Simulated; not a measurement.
**Collinear magnetic orders of RbCo2Se2**

Aim: find out whether RbCo2Se2 carries moments, and which collinear order costs least.

Calculated with an electronic-structure code; PBEsol with U = 3.5 eV on Co d; plane-wave spin-polarised DFT, collinear, PAW, self-consistent single point; PAW set soft_1.

## Step 1: Set-up

It takes space group I4/mmm (No. 139, tetragonal). The conventional cell has a = 3.917 Å, b = 3.917 Å, c = 13.952 Å, α = 90.00°, β = 90.00°, γ = 90.00°. Nearest to Rb lie 8 Se at 3.52 Å and 4 Rb at 3.92 Å. Co has 4 Se at 2.36 Å nearest. Nearest to Se lie 4 Co at 2.36 Å and 4 Rb at 3.52 Å. Farther neighbours and most contacts between anions are not listed.

## Step 2: Run 1 (ferro ++)

The density is converged from the given moments; the state reached depends on that start.

All moments start parallel, the simplest order.

input.yaml

```yaml
crystal:
  lattice:
    - [-1.958715, 1.958715, 6.976112]
    - [1.958715, -1.958715, 6.976112]
    - [1.958715, 1.958715, -6.976112]
  atoms:
    - { symbol: Rb, position: [0.0, 0.0, 0.0] }
    - { symbol: Co, position: [0.75, 0.25, 0.5], spin: 3.0 }
    - { symbol: Co, position: [0.25, 0.75, 0.5], spin: 3.0 }
    - { symbol: Se, position: [0.344085, 0.344085, 0.0] }
    - { symbol: Se, position: [0.655915, 0.655915, 0.0] }
magnetization:
  spin_polarized: true
kpoints:
  mp_grid: { grid: [10, 10, 10] }
hamiltonian:
  xc: pbesol
  hubbard:
    sites: [{ species: Co, l: d, u_eff: 3.5 }]
    projectors: ortho-atomic
  pseudopotentials: { kind: paw, paw: { folder: soft_1 }, xc_functional: pbe }
scf:
  occupations: { method: fermi_dirac, width: 0.05 }
checkpoint:
  write: ground.run
  compress: false
  write_wavefunctions: false
  write_every: 100000
```

On the command line:

```bash
> dft run input.yaml --threads 4 --pin off --max-ram 8192MiB --backend cpu --events-out ev --progress --plain --runs-dir out
```

Numbers of over 12 decimals in the logs are rounded to 6 here.

The program printed:

```text
basis.fft_grid_basis auto: the FFT boxes are laid along the combinations [[1, 0, 1], [0, 1, 1], [0, 0, 1]] of the cell's own vectors, 3.917, 3.917 and 7.506 Å long. The dense box has 27×27×54 points. Along the cell's own vectors, as sized, it would have 54×54×54, 4.00 times as many. Of the 16 symmetry operations that the crystal satisfies within crystal.symmetry.tolerance (time reversal apart; of a slab, those that k [...]
Engine: dft, x86_64-unknown-linux-gnu
Pseudopotentials: kind: paw
Pseudopotential: Rb, paw, valence charge 9, recommended cutoff 420 eV (normal), soft_1/Rb.paw
Pseudopotential: Co, paw, valence charge 17, recommended cutoff 420 eV (normal), soft_1/Co.paw
Pseudopotential: Se, paw, valence charge 16, recommended cutoff 420 eV (normal), soft_1/Se.paw
Functional definition: PBEsol
  exchange = pbesol_x
  correlation = pbesol_c
Crystal: 5 atoms, lattice volume = 107.057 Å³
Basis set: ecut = 420 eV, 2139 PW (Γ), FFT grids on a1+a3, a2+a3, a3
Bands: 49, of which v1, the nominal top of the filled ones, is band 38 counted from 1 (37 counted from 0)
Symmetry: 16 space group operations
Space group: I4/mmm (ITA 139), of the structure as read, at distance tolerance 4.7e-5 Å
Magnetic group: BNS 139.531 (UNI 1191), of the structure as read, at distance tolerance 4.7e-5 Å
k-points: 102 of 1000
Non-local potential: Rb, projectors of the file, l = 0: 3, l = 1: 2, l = 2: 2
Non-local potential: Co, projectors of the file, l = 0: 3, l = 1: 2, l = 2: 3, l = 3: 1
Non-local potential: Se, projectors of the file, l = 0: 2, l = 1: 2, l = 2: 3, l = 3: 1
PAW form: soft (Blöchl's): semilocal exchange-correlation on the pseudo side does not see the compensation charge
PAW frozen core: Rb, regenerated for the run's functional, and the local potential with it (the file was generated under x = pbe(κ = 0.804, μ = 0.219515), c = pbe(β = 0.066725))
PAW frozen core: Co, regenerated for the run's functional, and the local potential with it (the file was generated under x = pbe(κ = 0.804, μ = 0.219515), c = pbe(β = 0.066725))
PAW frozen core: Se, regenerated for the run's functional, and the local potential with it (the file was generated under x = pbe(κ = 0.804, μ = 0.219515), c = pbe(β = 0.066725))
PAW one-centre angular grid: Rb, 110 points (default); XC on 64 Gauss nodes
PAW one-centre angular grid: Co, 590 points (default); XC on 64 Gauss nodes
PAW one-centre angular grid: Se, 590 points (default); XC on 64 Gauss nodes
Initial density: superposition of atomic densities (chi_scale 0.1, normalization cell, long waves kept (reshape's long-wave potential 0.06 eV rms))
Starting moments: Σ|m| = 6 μB on 2 of 5 sites
Initial wavefunctions: pseudopotential atomic-orbital guess
Functional: x = pbesol(κ = 0.804, μ = 0.123457), c = pbesol(β = 0.046)
SCF iter   1: F=—  HF=-24252.030429 eV  |F-HF|=—  |Δ(HF+E_count)|=         —  Δρ=1.84e-1 (↑3.08e-2 ↓1.84e-1)  dr2=3.71e1  dr2_m=8.17e0  M=2.867 μB ∫|m|=2.933 μB  β_m=0.30  ethr=3.10e-3  ⟨swp⟩=7.6  Hψ=38894  notcnv=0  defer=12
preconditioner: auto → Kerker (q_TF=auto, 2.571 Å⁻¹)  [metal: Δε(μ)=0.011 eV  Ē_g=10.872 eV  σ=0.050 eV  W_gap=0.05  n_scr=32 (ndim 8)  ℏωp=21.8 eV  f_vac=0.032  D(μ)=2.16/eV (n_scr^D=12)]
spin=Collinear: Kerker preconditioning applied to the charge; magnetization (m = ρ↑ − ρ↓) channel mixes plain (no charge-response kernel on spin).
SCF iter   2: F=—  HF=-24249.735088 eV  |F-HF|=—  |Δ(HF+E_count)|=    2.30e0  Δρ=3.41e-2 (↑3.41e-2 ↓2.06e-2)  dr2=2.07e0  dr2_m=2.31e-1  M=4.522 μB ∫|m|=4.612 μB  β_m=0.30  ethr=3.10e-3  ⟨swp⟩=3.7  Hψ=23249  notcnv=0  defer=715
SCF iter   3: F=—  HF=-24249.332594 eV  |F-HF|=—  |Δ(HF+E_count)|=   4.02e-1  Δρ=3.62e-2 (↑1.83e-2 ↓3.62e-2)  dr2=1.75e0  dr2_m=5.36e-1  M=4.093 μB ∫|m|=4.181 μB  β_m=0.30  ethr=2.76e-3  ⟨swp⟩=2.6  Hψ=16078  notcnv=0  defer=681
SCF iter   4: F=—  HF=-24248.953458 eV  |F-HF|=—  |Δ(HF+E_count)|=   3.79e-1  Δρ=1.51e-2 (↑1.14e-2 ↓1.51e-2)  dr2=7.43e-1  dr2_m=3.00e-2  M=4.729 μB ∫|m|=4.828 μB  β_m=1.00  ethr=2.33e-3  ⟨swp⟩=3.0  Hψ=16208  notcnv=0  defer=681
SCF iter   5: F=—  HF=-24249.030201 eV  |F-HF|=—  |Δ(HF+E_count)|=   7.67e-2  Δρ=8.63e-3 (↑8.63e-3 ↓7.69e-3)  dr2=3.71e-1  dr2_m=2.47e-3  M=4.716 μB ∫|m|=4.850 μB  β_m=0.30  ethr=9.91e-4  ⟨swp⟩=2.1  Hψ=13060  notcnv=0  defer=686
SCF iter   6: F=—  HF=-24249.052303 eV  |F-HF|=—  |Δ(HF+E_count)|=   2.21e-2  Δρ=1.49e-2 (↑3.81e-3 ↓1.49e-2)  dr2=1.62e-1  dr2_m=5.98e-2  M=4.483 μB ∫|m|=4.610 μB  β_m=0.30  ethr=4.95e-4  ⟨swp⟩=3.7  Hψ=17180  notcnv=0  defer=698
SCF iter   7: F=—  HF=-24249.117498 eV  |F-HF|=—  |Δ(HF+E_count)|=   6.52e-2  Δρ=6.14e-3 (↑2.99e-3 ↓6.14e-3)  dr2=1.67e-2  dr2_m=1.78e-2  M=4.541 μB ∫|m|=4.670 μB  β_m=1.00  ethr=2.16e-4  ⟨swp⟩=3.2  Hψ=18577  notcnv=0  defer=712
SCF iter   8: F=—  HF=-24249.186331 eV  |F-HF|=—  |Δ(HF+E_count)|=   6.88e-2  Δρ=3.59e-3 (↑1.11e-3 ↓3.59e-3)  dr2=7.57e-3  dr2_m=3.77e-3  M=4.502 μB ∫|m|=4.632 μB  β_m=0.30  ethr=2.23e-5  ⟨swp⟩=2.5  Hψ=18764  notcnv=0  defer=712
SCF iter   9: F=—  HF=-24249.244670 eV  |F-HF|=—  |Δ(HF+E_count)|=   5.83e-2  Δρ=4.17e-3 (↑1.67e-3 ↓4.17e-3)  dr2=4.59e-3  dr2_m=7.86e-3  M=4.473 μB ∫|m|=4.601 μB  β_m=0.30  ethr=1.01e-5  ⟨swp⟩=2.0  Hψ=18567  notcnv=0  defer=712
Mixer restart at iter 9: flushing history
spin-set hold released at iteration 9 (site moments contracting): the magnetisation degrees of freedom join the quasi-Newton model from the next iteration; the mixer history was flushed
[...]
SCF 1 converged in 22 iterations: F = -24249.532844 eV  dr2 = 8.48e-9
  greatest PAW one-centre occupation: 1.003 electrons in one spin orbital (limit 2), on the Co atom at site 2 (counted from 0), in its partial waves of l = 1
Symmetry: 8 space group operations
k-points: 102 of 1000 (time reversal used)
Initial density: read from a saved state, or passed on in memory by an earlier SCF of this step, an earlier step, the calling program or the single point that the run made first
Starting moments: Σ|m| = 6 μB on 2 of 5 sites; this step starts from the density that it was given
Initial wavefunctions: those read from a saved state, or passed on in memory by an earlier step or the calling program
[...]
preconditioner: auto → Kerker (q_TF=auto, 2.571 Å⁻¹)  [metal: Δε(μ)=0.002 eV  Ē_g=10.600 eV  σ=0.050 eV  W_gap=0.01  n_scr=32 (ndim 8)  ℏωp=21.8 eV  f_vac=0.067  D(μ)=2.34/eV (n_scr^D=12)]
spin=Collinear: Kerker preconditioning applied to the charge; magnetization (m = ρ↑ − ρ↓) channel mixes plain (no charge-response kernel on spin).
[...]
SCF 2 converged in 7 iterations: F = -24249.564650 eV  dr2 = 1.04e-8
[...]
preconditioner: auto → Kerker (q_TF=auto, 2.571 Å⁻¹)  [metal: Δε(μ)=0.035 eV  Ē_g=10.642 eV  σ=0.050 eV  W_gap=0.17  n_scr=32 (ndim 8)  ℏωp=21.8 eV  f_vac=0.069  D(μ)=1.38/eV (n_scr^D=2)]
spin=Collinear: Kerker preconditioning applied to the charge; magnetization (m = ρ↑ − ρ↓) channel mixes plain (no charge-response kernel on spin).
[...]
SCF 3 converged in 2 iterations: F = -24249.564650 eV  dr2 = 5.53e-10
Symmetry: 2 space group operations
k-points: 282 of 1000 (time reversal used)
[...]
SCF iter   1: F=—  HF=-24249.564650 eV  |F-HF|=—  |Δ(HF+E_count)|=         —  Δρ=1.29e-6 (↑1.29e-6 ↓7.65e-7)  dr2=5.52e-10  dr2_m=8.21e-10  M=4.763 μB ∫|m|=4.827 μB  ethr=1.00e-12  ⟨swp⟩=1.0  Hψ=118674  notcnv=0
spin=Collinear: Kerker preconditioning applied to the charge; magnetization (m = ρ↑ − ρ↓) channel mixes plain (no charge-response kernel on spin).
SCF iter   2: F=-24249.564650 eV  HF=-24249.564650 eV  |F-HF|=4.24e-8  |Δ(HF+E_count)|=   3.47e-9  Δρ=5.76e-6 (↑1.39e-6 ↓5.76e-6)  dr2=4.55e-8  dr2_m=5.03e-9  M=4.763 μB ∫|m|=4.827 μB  ethr=1.00e-12  ⟨swp⟩=1.6  Hψ=100235  notcnv=0
SCF 4 converged in 2 iterations: F = -24249.564650 eV  dr2 = 4.55e-8
Symmetry: 4 space group operations
k-points: 144 of 1000 (time reversal used)
iter 1 solved again at ethr=1.00e-12 eV; its pass at ethr=1.33e-6 eV (dr2=5.50e-10 eV) is discarded
SCF iter   1: F=—  HF=-24249.564650 eV  |F-HF|=—  |Δ(HF+E_count)|=         —  Δρ=1.29e-6 (↑1.29e-6 ↓7.65e-7)  dr2=5.52e-10  dr2_m=8.21e-10  M=4.763 μB ∫|m|=4.827 μB  ethr=1.00e-12  ⟨swp⟩=1.0  Hψ=60608  notcnv=0
spin=Collinear: Kerker preconditioning applied to the charge; magnetization (m = ρ↑ − ρ↓) channel mixes plain (no charge-response kernel on spin).
SCF iter   2: F=—  HF=-24249.564656 eV  |F-HF|=—  |Δ(HF+E_count)|=   6.21e-6  Δρ=1.42e-5 (↑1.34e-5 ↓1.42e-5)  dr2=1.16e-7  dr2_m=1.43e-7  M=4.763 μB ∫|m|=4.827 μB  ethr=1.33e-6  ⟨swp⟩=1.0  Hψ=39509  notcnv=0
SCF iter   3: F=—  HF=-24249.565252 eV  |F-HF|=—  |Δ(HF+E_count)|=   5.96e-4  Δρ=6.66e-5 (↑6.66e-5 ↓4.97e-5)  dr2=4.59e-6  dr2_m=2.12e-6  M=4.783 μB ∫|m|=4.845 μB  ethr=7.95e-10  ⟨swp⟩=2.0  Hψ=58656  notcnv=0
SCF iter   4: F=—  HF=-24249.565273 eV  |F-HF|=—  |Δ(HF+E_count)|=   2.11e-5  Δρ=1.16e-5 (↑7.70e-6 ↓1.16e-5)  dr2=3.66e-7  dr2_m=4.85e-8  M=4.787 μB ∫|m|=4.848 μB  ethr=1.07e-8  ⟨swp⟩=1.0  Hψ=39461  notcnv=0
SCF iter   5: F=—  HF=-24249.565273 eV  |F-HF|=—  |Δ(HF+E_count)|=   7.23e-8  Δρ=6.22e-6 (↑2.76e-6 ↓6.22e-6)  dr2=5.53e-8  dr2_m=5.93e-9  M=4.787 μB ∫|m|=4.848 μB  ethr=1.33e-10  ⟨swp⟩=2.0  Hψ=40163  notcnv=0
SCF iter   6: F=-24249.565273 eV  HF=-24249.565273 eV  |F-HF|=1.24e-8  |Δ(HF+E_count)|=   4.43e-8  Δρ=2.98e-6 (↑1.14e-6 ↓2.98e-6)  dr2=1.48e-8  dr2_m=1.77e-9  M=4.787 μB ∫|m|=4.848 μB  ethr=1.10e-10  ⟨swp⟩=1.0  Hψ=40228  notcnv=0
SCF iter   7: F=-24249.565273 eV  HF=-24249.565273 eV  |F-HF|=1.24e-8  |Δ(HF+E_count)|=  7.28e-12  Δρ=2.98e-6 (↑1.14e-6 ↓2.98e-6)  dr2=1.48e-8  dr2_m=1.78e-9  M=4.787 μB ∫|m|=4.848 μB  ethr=1.97e-11  ⟨swp⟩=1.1  Hψ=40790  notcnv=0
SCF 5 converged in 7 iterations: F = -24249.565273 eV  dr2 = 1.48e-8
an SCF along what the orbitals of the run's state read of its open shells (or to have them read: on a GPU, or by another smearing), with 12 of the crystal's symmetry operations given up (144 k-points in place of 102), reached no lower state that the run goes on to. This is no proof of a minimum
SCF converged after 2 iterations
Magnetization: 4.7633 μB (39.8817 up, 35.1183 down)
Absolute magnetization: 4.8193 μB (∫|ρ↑−ρ↓|, with the PAW one-centre terms)
Spin contamination: 0.0657 ħ² per cell (⟨S²⟩ above its minimum at these occupations)
Per-site moments (μB) at R_I (Å): [(0.016552, 1.452874), (2.104755, 0.972637), (2.051523, 0.972637), (0.114345, 0.972637), (0.114345, 0.972637)]
Free energy (F): -24249.564650 eV
Harris-Foulkes:  -24249.564650 eV  (|F-HF|=6.04e-10)
Internal energy: -24249.553087 eV  (E = F + TS)
E sigma→0 (E₀):  -24249.558868 eV
Entropy (-TS):   -0.011563 eV (-2.313 meV/atom)
Fermi energy:    9.710276 eV
--- Per-component energies (eV) ---
  E_band       = -1573.464891
  E_kinetic    = 991.582320
  E_local      = -16922.496256  (includes V_loc(G=0)·N_el)
  E_nonlocal   = 370.639253
  E_hartree    = 8049.819548
  E_xc         = -475.220497
  E_vxc        = -546.080336  (∫ρ·V_xc dr)
  E_hubbard    = 2.812733  (on-site DFT+U / exact-exchange correction)
  E_vhub       = -21.534136  (the Hubbard potential's part of the band-sum identity)
  E_paw        = -9835.166245  (= ΣΔE_a)
  E_vpaw       = -1545.212467  (= ΣTr[D̂ρ^β])
  E_aug_tail   = -0.000684  (compensation charges beyond the density's cutoff)
  E_ewald      = -6434.040674
  E_core_change = 2.517414  (= ΣΔE_core)
  E_smearing   = -0.011563  (= −TS)
  E_closure    = -0.000000  (closes the sum)
  Σ components = -24249.564650   (vs F -24249.564650, Δ=0.00e0)
--- Band table (eV; the first three rows and the last of 204) ---
  k-point 0 ↑: bands = [... 34 lower, 6.7452, 7.1219, 7.1219, 9.8593, 9.8650, 9.8650, 11.2506, 12.8455, ... 7 higher]
  k-point 1 ↑: bands = [... 34 lower, 6.7120, 6.8969, 7.2703, 9.3311, 9.4891, 9.7379, 12.0796, 13.3652, ... 7 higher]
  k-point 2 ↑: bands = [... 34 lower, 6.3923, 6.5076, 7.3374, 8.7497, 8.8198, 9.4105, 13.1509, 14.4549, ... 7 higher]
  k-point 101 ↓: bands = [... 34 lower, 9.2857, 10.8168, 10.8168, 11.2355, 12.4040, 12.4040, 12.7565, 13.0522, ... 7 higher]
Occupation matrices written to <dir>
```

Wall time 4.7 min (4 threads of Intel Xeon 6975P-C (Granite Rapids), shared host); peak memory 3.9 GiB.

Reading the cycles: dr2 is the Hartree energy of the density residual (eV), the measure of convergence; HF is the Harris–Foulkes estimate of the energy, which meets the free energy F at convergence.

Site moment by atom:

```csv
atom,site moment (μB)
Rb1,0.02
Co2,2.10
Co3,2.05
Se4,0.11
Se5,0.11
```

The run ends ferromagnetic, with moments up to 2.10 μB.

[end of part 1 of 3]

[Logs and program files are shortened in this print: banners, set-up blocks, solver, clock and traceback lines can be left out without a mark of their own.]

[Logs are printed without paths, hosts, clocks, repeated set-up lines and the standing remarks that a program may print on its own settings, such as how far it seeks lower states.]

[Hosts, paths, dates, database ids (printed as entryN), source tags and the programs' standing remarks are cut or masked in the printed files.]

[Where a cell is said to come from a database of computed structures, the database is the Materials Project.]
